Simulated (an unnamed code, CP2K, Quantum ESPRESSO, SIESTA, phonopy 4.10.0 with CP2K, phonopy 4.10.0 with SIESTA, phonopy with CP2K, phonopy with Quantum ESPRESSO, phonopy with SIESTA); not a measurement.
# ZrB2 (P6/mmm): phonons from several programs, part 2 of 2

How far do programs and bases agree on the phonons of ZrB2 (P6/mmm)?

Quantum ESPRESSO 7.5; DFT LDA, plane waves, GBRV ultrasoft pseudopotentials (first level; the others are named where they enter).

So far, highest frequency (cm⁻¹): step 5 (force constants by phonopy, Quantum ESPRESSO LDA (own cell)) 802.

## (8) Force constants by phonopy, SIESTA LDA SZP (own cell)

Contents of phonons.py:

```python
import numpy as np
import phonopy

ph = phonopy.load('phonopy_disp.yaml', produce_fc=False, is_nac=False)
f = np.load('forces.npy')
ph.forces = f - f.mean(axis=1, keepdims=True)
ph.produce_force_constants()
ph.symmetrize_force_constants()
ph.run_mesh([2, 2, 2], is_gamma_center=True)
for q, w, x in zip(ph.mesh.qpoints, ph.mesh.weights, ph.mesh.frequencies):
    print('q', np.round(q, 4), 'weight', w, 'THz', np.round(x, 3))
ph.run_mesh([15, 15, 15], is_gamma_center=True)
ph.run_thermal_properties(temperatures=[100, 300], cutoff_frequency=0.05)
for t, F, S, C in zip(*ph.thermal_properties.thermal_properties):
    print(f'T {t:.0f} K  F {F:.3f} kJ/mol  S {S:.3f} J/K/mol  Cv {C:.3f} J/K/mol')
```

Launch:

```
$ python phonons.py
```

Worked out from the results:

| Property | Result |
| --- | --- |
| highest optical zone-centre mode (no LO-TO term) | 823.8 cm⁻¹ |
| lowest optical zone-centre mode | 471.7 cm⁻¹ |
| lowest mode on the q mesh (acoustic ones at the zone centre apart) | 220.2 cm⁻¹ |

No LO-TO term; unit eigenvectors of the mass-weighted matrix. Modes at Γ, with each element's share of the kinetic energy:

| mode | frequency (cm⁻¹) | Zr % | B % |
| --- | --- | --- | --- |
| 1 | 0.0 | 81 | 19 |
| 2 | 0.0 | 81 | 19 |
| 3 | 0.0 | 81 | 19 |
| 4 | 471.7 | 19 | 81 |
| 5 | 471.7 | 19 | 81 |
| 6 | 512.6 | 19 | 81 |
| 7 | 548.2 | 0 | 100 |
| 8 | 823.8 | 0 | 100 |
| 9 | 823.8 | 0 | 100 |

Frequencies (cm⁻¹) at each irreducible wavevector; negative means imaginary. Frequencies by wavevector:

| q (fractions) | star | mode 1 | mode 2 | mode 3 | mode 4 | mode 5 | mode 6 | mode 7 | mode 8 | mode 9 |
| --- | --- | --- | --- | --- | --- | --- | --- | --- | --- | --- |
| 0 0 0 | 1 | 0 | 0 | 0 | 471.7 | 471.7 | 512.6 | 548.2 | 823.8 | 823.8 |
| -0.5 0 0 | 3 | 233.7 | 246.1 | 304.6 | 515.6 | 542.2 | 542.9 | 740.6 | 741.8 | 761.5 |
| 0 0 -0.5 | 1 | 220.2 | 220.2 | 261.1 | 421.7 | 421.7 | 518.7 | 615.1 | 830.8 | 830.8 |
| -0.5 0 -0.5 | 3 | 244.4 | 261.3 | 269 | 512.7 | 564.9 | 601 | 718.6 | 728.6 | 786.9 |

Phonopy, no LO-TO term. Phonon branches along the path, in cm⁻¹:

| point | branch 1 | branch 2 | branch 3 | branch 4 | branch 5 | branch 6 | branch 7 | branch 8 | branch 9 |
| --- | --- | --- | --- | --- | --- | --- | --- | --- | --- |
| Γ | 0 | 0 | 0 | 472 | 472 | 513 | 548 | 824 | 824 |
| halfway | 175 | 176 | 243 | 486 | 525 | 548 | 568 | 796 | 815 |
| M | 234 | 246 | 305 | 516 | 542 | 543 | 741 | 742 | 762 |
| halfway | 249 | 253 | 297 | 543 | 544 | 556 | 723 | 726 | 774 |
| K | 260 | 278 | 278 | 544 | 544 | 612 | 704 | 704 | 781 |
| halfway | 196 | 198 | 259 | 504 | 528 | 547 | 586 | 793 | 806 |
| Γ | 0 | 0 | 0 | 472 | 472 | 513 | 548 | 824 | 824 |
| halfway | 146 | 146 | 183 | 451 | 451 | 516 | 583 | 827 | 827 |
| A | 220 | 220 | 261 | 422 | 422 | 519 | 615 | 831 | 831 |
| halfway | 242 | 245 | 247 | 465 | 539 | 546 | 612 | 812 | 814 |
| L | 244 | 261 | 269 | 513 | 565 | 601 | 719 | 729 | 787 |
| halfway | 245 | 266 | 271 | 550 | 571 | 597 | 712 | 714 | 787 |
| H | 245 | 271 | 271 | 584 | 584 | 601 | 697 | 697 | 786 |
| halfway | 246 | 248 | 251 | 487 | 544 | 568 | 610 | 804 | 808 |
| A | 220 | 220 | 261 | 422 | 422 | 519 | 615 | 831 | 831 |
| jump to L | 244 | 261 | 269 | 513 | 565 | 601 | 719 | 729 | 787 |
| halfway | 246 | 248 | 287 | 514 | 554 | 572 | 730 | 735 | 774 |
| M | 234 | 246 | 305 | 516 | 542 | 543 | 741 | 742 | 762 |
| jump to H | 245 | 271 | 271 | 584 | 584 | 601 | 697 | 697 | 786 |
| halfway | 253 | 274 | 274 | 565 | 565 | 606 | 701 | 701 | 784 |
| K | 260 | 278 | 278 | 544 | 544 | 612 | 704 | 704 | 781 |

Phonopy on the run's constants, 21x21x17 mesh, Gaussian sigma 6.3 cm-1. Table of phonon density of states by wavenumber; read off at these points; values in 1/cm⁻¹/cell:

| wavenumber (cm⁻¹) | B | Zr |
| --- | --- | --- |
| 0.0 | 0 | 2.0e-5 |
| 20.0 | 0 | 4.5e-6 |
| 40.0 | 3.0e-5 | 1.3e-4 |
| 60.0 | 5.0e-5 | 2.3e-4 |
| 80.0 | 1.1e-4 | 5.4e-4 |
| 100.0 | 1.9e-4 | 9.8e-4 |
| 120.0 | 2.3e-4 | 0.00126 |
| 140.0 | 3.3e-4 | 0.00208 |
| 160.0 | 4.3e-4 | 0.00327 |
| 180.0 | 5.4e-4 | 0.00508 |
| 200.0 | 6.5e-4 | 0.00833 |
| 220.0 | 7.6e-4 | 0.0169 |
| 240.0 | 9.2e-4 | 0.0448 |
| 243.3 | 9.3e-4 | 0.0511 |
| 260.0 | 3.8e-4 | 0.0352 |
| 280.0 | 3.1e-4 | 0.0202 |
| 300.0 | 4.8e-5 | 0.00545 |
| 320.0 | 0 | 3.0e-5 |
| 340.0 | 0 | 0 |
| 360.0 | 0 | 0 |
| 380.0 | 0 | 0 |
| 400.0 | 0 | 0 |
| 420.0 | 3.6e-4 | 7.3e-7 |
| 440.0 | 0.00246 | 9.8e-5 |
| 460.0 | 0.00552 | 4.2e-4 |
| 480.0 | 0.00952 | 7.4e-4 |
| 500.0 | 0.0114 | 3.9e-4 |
| 520.0 | 0.0224 | 0.00114 |
| 540.0 | 0.0376 | 9.7e-4 |
| 546.3 | 0.0446 | 7.8e-4 |
| 560.0 | 0.0350 | 5.3e-4 |
| 580.0 | 0.0196 | 1.6e-4 |
| 600.0 | 0.0193 | 8.5e-5 |
| 620.0 | 0.00568 | 4.0e-5 |
| 640.0 | 0.00414 | 3.0e-5 |
| 660.0 | 0.00517 | 3.0e-5 |
| 680.0 | 0.00662 | 3.0e-5 |
| 700.0 | 0.00772 | 4.0e-5 |
| 720.0 | 0.00717 | 3.0e-5 |
| 740.0 | 0.00696 | 3.0e-5 |
| 760.0 | 0.00921 | 3.8e-5 |
| 780.0 | 0.0306 | 1.1e-4 |
| 788.6 | 0.0347 | 1.3e-4 |
| 800.0 | 0.0255 | 6.9e-5 |
| 820.0 | 0.0217 | 2.3e-5 |
| 840.0 | 0.00111 | 0 |
| 860.0 | 0 | 0 |

The highest mode goes from 802 cm⁻¹ in the first level to 831 cm⁻¹, in a cell 1.9 % larger.

## (9) Side by side: Quantum ESPRESSO LDA GBRV ultrasoft 40 (own cell) and SIESTA LDA SZP (own cell)

Modes are matched by rank at each shared wavevector, so modes of unlike symmetry can be paired where their order differs.

Worked out from the results:

```
root-mean-square difference             : 17.07 cm⁻¹
largest difference                      : 40.47 cm⁻¹
root-mean-square difference on the path : 16 cm⁻¹
largest difference on the path          : 42.9 cm⁻¹
```

The 12 of 33 modes that differ most. Frequencies side by side:

| q (reciprocal lattice) | mode | Quantum ESPRESSO LDA GBRV ultrasoft 40 (own cell) (cm⁻¹) | SIESTA LDA SZP (own cell) (cm⁻¹) |
| --- | --- | --- | --- |
| 0 0 0 | 6 | 488.9 | 512.6 |
| 0 0 0 | 7 | 578.8 | 548.2 |
| 0 0 0 | 8 | 797.1 | 823.8 |
| 0 0 0 | 9 | 797.1 | 823.8 |
| -0.5 0 0 | 7 | 718.5 | 740.6 |
| -0.5 0 0 | 8 | 720.9 | 741.8 |
| -0.5 0 0 | 9 | 742.3 | 761.5 |
| 0 0 -0.5 | 7 | 635.9 | 615.1 |
| 0 0 -0.5 | 8 | 802.2 | 830.8 |
| 0 0 -0.5 | 9 | 802.2 | 830.8 |
| -0.5 0 -0.5 | 7 | 690.2 | 718.6 |
| -0.5 0 -0.5 | 9 | 746.4 | 786.9 |

Lines: Quantum ESPRESSO LDA GBRV ultrasoft 40 (own cell). The phonon branches at the labelled points (cm⁻¹):

| point | branch 1 | branch 2 | branch 3 | branch 4 | branch 5 | branch 6 | branch 7 | branch 8 | branch 9 |
| --- | --- | --- | --- | --- | --- | --- | --- | --- | --- |
| Γ | 0 | 0 | 0 | 468 | 468 | 489 | 579 | 797 | 797 |
| halfway | 176 | 177 | 239 | 487 | 511 | 565 | 570 | 763 | 794 |
| M | 234 | 242 | 301 | 526 | 544 | 552 | 718 | 721 | 742 |
| halfway | 247 | 249 | 294 | 546 | 552 | 567 | 705 | 722 | 734 |
| K | 253 | 276 | 276 | 550 | 550 | 628 | 689 | 689 | 741 |
| halfway | 195 | 199 | 256 | 506 | 517 | 568 | 583 | 760 | 786 |
| Γ | 0 | 0 | 0 | 468 | 468 | 489 | 579 | 797 | 797 |
| halfway | 145 | 145 | 177 | 447 | 447 | 500 | 608 | 800 | 800 |
| A | 219 | 219 | 248 | 419 | 419 | 512 | 636 | 802 | 802 |
| halfway | 237 | 240 | 246 | 466 | 530 | 540 | 628 | 779 | 792 |
| L | 234 | 259 | 271 | 522 | 557 | 612 | 690 | 734 | 746 |
| halfway | 235 | 264 | 272 | 561 | 565 | 604 | 690 | 714 | 746 |
| H | 235 | 271 | 271 | 585 | 585 | 620 | 683 | 683 | 744 |
| halfway | 236 | 246 | 252 | 490 | 536 | 561 | 625 | 774 | 784 |
| A | 219 | 219 | 248 | 419 | 419 | 512 | 636 | 802 | 802 |
| L | 234 | 259 | 271 | 522 | 557 | 612 | 690 | 734 | 746 |
| halfway | 239 | 247 | 286 | 524 | 551 | 582 | 706 | 732 | 738 |
| M | 234 | 242 | 301 | 526 | 544 | 552 | 718 | 721 | 742 |
| H | 235 | 271 | 271 | 585 | 585 | 620 | 683 | 683 | 744 |
| halfway | 244 | 273 | 273 | 568 | 568 | 624 | 686 | 686 | 742 |
| K | 253 | 276 | 276 | 550 | 550 | 628 | 689 | 689 | 741 |

The same for SIESTA LDA SZP (own cell):

| point | branch 1 | branch 2 | branch 3 | branch 4 | branch 5 | branch 6 | branch 7 | branch 8 | branch 9 |
| --- | --- | --- | --- | --- | --- | --- | --- | --- | --- |
| Γ | 0 | 0 | 0 | 472 | 472 | 513 | 548 | 824 | 824 |
| M | 234 | 246 | 305 | 516 | 542 | 543 | 741 | 742 | 762 |
| K | 260 | 278 | 278 | 544 | 544 | 612 | 704 | 704 | 781 |
| Γ | 0 | 0 | 0 | 472 | 472 | 513 | 548 | 824 | 824 |
| A | 220 | 220 | 261 | 422 | 422 | 519 | 615 | 831 | 831 |
| L | 244 | 261 | 269 | 513 | 565 | 601 | 719 | 729 | 787 |
| H | 245 | 271 | 271 | 584 | 584 | 601 | 697 | 697 | 786 |
| A | 220 | 220 | 261 | 422 | 422 | 519 | 615 | 831 | 831 |
| L | 244 | 261 | 269 | 513 | 565 | 601 | 719 | 729 | 787 |
| M | 234 | 246 | 305 | 516 | 542 | 543 | 741 | 742 | 762 |
| H | 245 | 271 | 271 | 584 | 584 | 601 | 697 | 697 | 786 |
| K | 260 | 278 | 278 | 544 | 544 | 612 | 704 | 704 | 781 |

Differences on the mesh leave out the acoustic modes at Γ and count each listed wavevector once.

The largest difference on the solved modes is 40.5 cm⁻¹, 5.0 % of the first level's highest frequency, between 746 and 787 cm⁻¹ as paired by rank.

## (10) Forces on displaced supercells, CP2K LDA SZV-MOLOPT-SR-GTH

Gaussian orbitals (SZV-MOLOPT-SR-GTH) carry the states and a plane-wave grid the density; both limit the forces.

This step: DFT LDA, Gaussian and plane waves, SZV-MOLOPT-SR-GTH basis, GTH pseudopotentials (CP2K 2026.2).

Contents of forces.py:

```python
import os
import numpy as np
from ase.io import read, write
from ase.units import Rydberg
from ase.calculators.cp2k import CP2K
from glob import glob

INP = '''&FORCE_EVAL
 &DFT
  &XC
   &XC_FUNCTIONAL PADE
   &END
  &END
  &MGRID
   REL_CUTOFF 60
  &END
  &QS
   EPS_DEFAULT 1E-12
  &END
  &KPOINTS
   SCHEME MONKHORST-PACK 2 2 2
   GAMMA_CENTERED T
  &END
  &SCF
   EPS_SCF 2E-8
   SCF_GUESS ATOMIC
   ADDED_MOS 48
   &DIAGONALIZATION
   &END
   &MIXING
    METHOD BROYDEN_MIXING
    ALPHA 0.2
    NBUFFER 10
   &END
   &SMEAR
    METHOD FERMI_DIRAC
    ELECTRONIC_TEMPERATURE 1160
   &END
  &END
 &END
&END'''

def calculator(label):
    return CP2K(command='mpirun -n 4 cp2k.psmp -s', label=label, xc=None, basis_set='SZV-MOLOPT-SR-GTH', basis_set_file='BASIS_MOLOPT',
                potential_file='GTH_POTENTIALS', pseudo_potential='GTH-PADE', cutoff=800 * Rydberg, max_scf=200,
                stress_tensor=False, print_level='MEDIUM', inp=INP)

forces = []
for name in sorted(glob('POSCAR-*')):
    atoms = read(name, format='vasp')
    atoms.calc = calculator(name.replace('POSCAR', 'disp'))
    forces.append(atoms.get_forces())
    print(name, 'energy', round(atoms.get_potential_energy(), 6), 'eV  largest force', round(float(abs(forces[-1]).max()), 5), 'eV/A', flush=True)
    atoms.calc.close()
np.save('forces.npy', np.array(forces))
```

Contents of POSCAR:

```
Zr B 
 1.0000000000000000
     3.1348364236089177    0.0000000000000000    0.0000000000000000
    -1.5674182118044588    2.7148479795540785    0.0000000000000000
     0.0000000000000000    0.0000000000000000    3.4885393999999996
 Zr  B  
   1   2
Direct
  0.0000000000000000  0.0000000000000000  0.0000000000000000
  0.3333333333333334  0.6666666666666667  0.5000000000000000
  0.6666666666666666  0.3333333333333334  0.5000000000000000
```

Contents of displace.py:

```python
import phonopy
from phonopy.interface.calculator import read_crystal_structure, write_supercells_with_displacements

cell, info = read_crystal_structure('POSCAR', interface_mode='vasp')
ph = phonopy.Phonopy(cell, supercell_matrix=[2, 2, 2], primitive_matrix='P')
ph.generate_displacements(distance=0.02)
write_supercells_with_displacements('vasp', ph.supercell, ph.supercells_with_displacements)
ph.save('phonopy_disp.yaml')
print(len(ph.supercells_with_displacements), 'displaced supercells of', len(ph.supercell), 'atoms')
```

Launch:

```
$ python displace.py
$ python forces.py
```

Numbers from this step:

```yaml
net_force_left_over_by_displaced_cell: 3.00e-5, 5.00e-5 eV/Å
```

The largest force components lie between 0.26 and 0.30 eV/Å.

## (11) Force constants by phonopy, CP2K LDA SZV-MOLOPT-SR-GTH

phonons.py is that of step 8.

Launch:

```
$ python phonons.py
```

Numbers from this step:

```
highest optical zone-centre mode (no LO-TO term)                   : 821.8 cm⁻¹
lowest optical zone-centre mode                                    : 441.5 cm⁻¹
lowest mode on the q mesh (acoustic ones at the zone centre apart) : 195.4 cm⁻¹
```

No LO-TO term; unit eigenvectors of the mass-weighted matrix. The modes at Γ (shares of kinetic energy by element, %):

| mode | frequency (cm⁻¹) | Zr % | B % |
| --- | --- | --- | --- |
| 1 | 0.0 | 81 | 19 |
| 2 | 0.0 | 81 | 19 |
| 3 | 0.0 | 81 | 19 |
| 4 | 441.5 | 19 | 81 |
| 5 | 441.5 | 19 | 81 |
| 6 | 502.1 | 0 | 100 |
| 7 | 534.7 | 19 | 81 |
| 8 | 821.8 | 0 | 100 |
| 9 | 821.8 | 0 | 100 |

Displacements in mode 4 (441.5 cm⁻¹), the largest set to 1:
```
Zr1  0.00 -0.24  0.00
B2   0.00  1.00  0.00
B3   0.00  1.00  0.00
```

Displacements in mode 9 (821.8 cm⁻¹), the largest set to 1:
```
Zr1  0.00  0.00  0.00
B2  -0.22 -1.00  0.00
B3   0.22  1.00  0.00
```

Frequencies (cm⁻¹) at each irreducible wavevector; negative means imaginary. Frequencies by wavevector:

| q (fractions) | star | mode 1 | mode 2 | mode 3 | mode 4 | mode 5 | mode 6 | mode 7 | mode 8 | mode 9 |
| --- | --- | --- | --- | --- | --- | --- | --- | --- | --- | --- |
| 0 0 0 | 1 | 0 | 0 | 0 | 441.5 | 441.5 | 502.1 | 534.7 | 821.8 | 821.8 |
| -0.5 0 0 | 3 | 221.9 | 225.3 | 315.4 | 534.8 | 539.6 | 575.5 | 761.2 | 770.1 | 777.7 |
| 0 0 -0.5 | 1 | 195.4 | 195.4 | 261.9 | 412.2 | 412.2 | 528.1 | 625.9 | 871.8 | 871.8 |
| -0.5 0 -0.5 | 3 | 243 | 258.3 | 285.8 | 522.3 | 585.9 | 614 | 723.6 | 782.4 | 804.7 |

The highest mode goes from 802 cm⁻¹ in the first level to 872 cm⁻¹ in the same cell.

## (12) The two compared: Quantum ESPRESSO LDA GBRV ultrasoft 40 (own cell) and CP2K LDA SZV-MOLOPT-SR-GTH 800

Modes are paired by rank here, not by symmetry.

Worked out from the results:

| Property | Result |
| --- | --- |
| root-mean-square difference | 30.63 cm⁻¹ |
| largest difference | 69.57 cm⁻¹ |
| root-mean-square difference on the path | 28.5 cm⁻¹ |
| largest difference on the path | 69.6 cm⁻¹ |

The 12 of 33 modes that differ most. Frequencies side by side:

| q (reciprocal lattice) | mode | Quantum ESPRESSO LDA GBRV ultrasoft 40 (own cell) (cm⁻¹) | CP2K LDA SZV-MOLOPT-SR-GTH 800 (cm⁻¹) |
| --- | --- | --- | --- |
| 0 0 0 | 4 | 467.6 | 441.5 |
| 0 0 0 | 5 | 467.6 | 441.5 |
| 0 0 0 | 7 | 578.8 | 534.7 |
| -0.5 0 0 | 7 | 718.5 | 761.2 |
| -0.5 0 0 | 8 | 720.9 | 770.1 |
| -0.5 0 0 | 9 | 742.3 | 777.7 |
| 0 0 -0.5 | 8 | 802.2 | 871.8 |
| 0 0 -0.5 | 9 | 802.2 | 871.8 |
| -0.5 0 -0.5 | 5 | 556.8 | 585.9 |
| -0.5 0 -0.5 | 7 | 690.2 | 723.6 |
| -0.5 0 -0.5 | 8 | 733.7 | 782.4 |
| -0.5 0 -0.5 | 9 | 746.4 | 804.7 |

Lines: Quantum ESPRESSO LDA GBRV ultrasoft 40 (own cell). Phonon branches along the path, in cm⁻¹:

| point | branch 1 | branch 2 | branch 3 | branch 4 | branch 5 | branch 6 | branch 7 | branch 8 | branch 9 |
| --- | --- | --- | --- | --- | --- | --- | --- | --- | --- |
| Γ | 0 | 0 | 0 | 468 | 468 | 489 | 579 | 797 | 797 |
| halfway | 176 | 177 | 239 | 487 | 511 | 565 | 570 | 763 | 794 |
| M | 234 | 242 | 301 | 526 | 544 | 552 | 718 | 721 | 742 |
| halfway | 247 | 249 | 294 | 546 | 552 | 567 | 705 | 722 | 734 |
| K | 253 | 276 | 276 | 550 | 550 | 628 | 689 | 689 | 741 |
| halfway | 195 | 199 | 256 | 506 | 517 | 568 | 583 | 760 | 786 |
| Γ | 0 | 0 | 0 | 468 | 468 | 489 | 579 | 797 | 797 |
| halfway | 145 | 145 | 177 | 447 | 447 | 500 | 608 | 800 | 800 |
| A | 219 | 219 | 248 | 419 | 419 | 512 | 636 | 802 | 802 |
| halfway | 237 | 240 | 246 | 466 | 530 | 540 | 628 | 779 | 792 |
| L | 234 | 259 | 271 | 522 | 557 | 612 | 690 | 734 | 746 |
| halfway | 235 | 264 | 272 | 561 | 565 | 604 | 690 | 714 | 746 |
| H | 235 | 271 | 271 | 585 | 585 | 620 | 683 | 683 | 744 |
| halfway | 236 | 246 | 252 | 490 | 536 | 561 | 625 | 774 | 784 |
| A | 219 | 219 | 248 | 419 | 419 | 512 | 636 | 802 | 802 |
| L | 234 | 259 | 271 | 522 | 557 | 612 | 690 | 734 | 746 |
| halfway | 239 | 247 | 286 | 524 | 551 | 582 | 706 | 732 | 738 |
| M | 234 | 242 | 301 | 526 | 544 | 552 | 718 | 721 | 742 |
| H | 235 | 271 | 271 | 585 | 585 | 620 | 683 | 683 | 744 |
| halfway | 244 | 273 | 273 | 568 | 568 | 624 | 686 | 686 | 742 |
| K | 253 | 276 | 276 | 550 | 550 | 628 | 689 | 689 | 741 |

The same for CP2K LDA SZV-MOLOPT-SR-GTH 800:

| point | branch 1 | branch 2 | branch 3 | branch 4 | branch 5 | branch 6 | branch 7 | branch 8 | branch 9 |
| --- | --- | --- | --- | --- | --- | --- | --- | --- | --- |
| Γ | 0 | 0 | 0 | 442 | 442 | 502 | 535 | 822 | 822 |
| M | 222 | 225 | 315 | 535 | 540 | 576 | 761 | 770 | 778 |
| K | 232 | 282 | 282 | 563 | 563 | 642 | 728 | 728 | 800 |
| Γ | 0 | 0 | 0 | 442 | 442 | 502 | 535 | 822 | 822 |
| A | 195 | 195 | 262 | 412 | 412 | 528 | 626 | 872 | 872 |
| L | 243 | 258 | 286 | 522 | 586 | 614 | 724 | 782 | 805 |
| H | 243 | 281 | 281 | 602 | 602 | 643 | 720 | 720 | 793 |
| A | 195 | 195 | 262 | 412 | 412 | 528 | 626 | 872 | 872 |
| L | 243 | 258 | 286 | 522 | 586 | 614 | 724 | 782 | 805 |
| M | 222 | 225 | 315 | 535 | 540 | 576 | 761 | 770 | 778 |
| H | 243 | 281 | 281 | 602 | 602 | 643 | 720 | 720 | 793 |
| K | 232 | 282 | 282 | 563 | 563 | 642 | 728 | 728 | 800 |

Differences on the mesh leave out the acoustic modes at Γ and count each listed wavevector once.

The largest difference on the solved modes is 69.6 cm⁻¹, 8.7 % of the first level's highest frequency, between 802 and 872 cm⁻¹ as paired by rank.

## (13) The ladder

Results are set side by side.

No LO-TO term in any row. Ladder, by row:

| level | volume (Å³/atom) | highest (cm⁻¹) | mean of the real modes (cm⁻¹) | deepest imaginary point, path included (cm⁻¹; 0: none) | zero-point energy (eV/cell) | supercell |
| --- | --- | --- | --- | --- | --- | --- |
| Quantum ESPRESSO LDA GBRV ultrasoft 40 (own cell) | 9.897 | 802.2 | 498.4 | 0 | 0.278 | 2x2x2 |
| SIESTA LDA SZP (own cell) | 10.09 | 830.8 | 504.6 | 0 | 0.2815 | 2x2x2 |
| CP2K LDA SZV-MOLOPT-SR-GTH 800 | 9.897 | 871.8 | 513.7 | 0 | 0.2866 | 2x2x2 |

The highest mode spans 802.2 to 871.8 cm⁻¹ over the rows.

## (14) Outcome

```
space group after relaxation                                                     : P6/mmm
highest optical zone-centre mode (no LO-TO term) (first level)                   : 797.1 cm⁻¹
lowest mode on the q mesh (acoustic ones at the zone centre apart) (first level) : 219.0 cm⁻¹
highest frequency, Quantum ESPRESSO LDA GBRV ultrasoft 40 (own cell)             : 802.2 cm⁻¹
highest frequency, SIESTA LDA SZP (own cell)                                     : 830.8 cm⁻¹
highest frequency, CP2K LDA SZV-MOLOPT-SR-GTH 800                                : 871.8 cm⁻¹
```

What this shows: In the first level's cell, CP2K LDA SZV-MOLOPT-SR-GTH 800 misses Quantum ESPRESSO LDA GBRV ultrasoft 40 by 3.8 % of its highest frequency (root mean square). Each in its own relaxed cell, SIESTA LDA SZP misses Quantum ESPRESSO LDA GBRV ultrasoft 40 by 2.1 % of its highest frequency (root mean square). With Quantum ESPRESSO LDA, ZrB2 is stable on the wavevectors solved, and its spectrum reaches 802 cm⁻¹. SIESTA LDA SZP (own cell) and CP2K LDA SZV-MOLOPT-SR-GTH 800 stand 2.7 % apart by the same measure. The levels ran on unlike k meshes (2×2×2 and 7×7×5), which enters the differences in a metal. Where modes are paired by rank, a crossing of modes can hide larger changes than these shares show. These are harmonic frequencies at zero temperature: anharmonic shifts and linewidths and thermal expansion are left out. In a metal the frequencies hang on the k mesh and the smearing, most of all near Kohn anomalies. The unnamed code's run uses PAW files made for PBE under another functional. The q mesh stands for a supercell only 6.3 Å across, so branches between the solved wavevectors are rough. The electrons are smeared by 0.0999611 and 0.1 eV in the forces, which acts like an electron temperature; in a metal or semimetal, modes can move by several per cent with it and with the k mesh.

[Host names and launcher messages were left out of these logs when they were recorded.]

[Logs are printed without paths, hosts, clocks, repeated set-up lines and the standing remarks that a program may print on its own settings, such as how far it seeks lower states.]

[Hosts, paths, dates, database ids (printed as entryN), source tags and the programs' standing remarks are cut or masked in the printed files.]
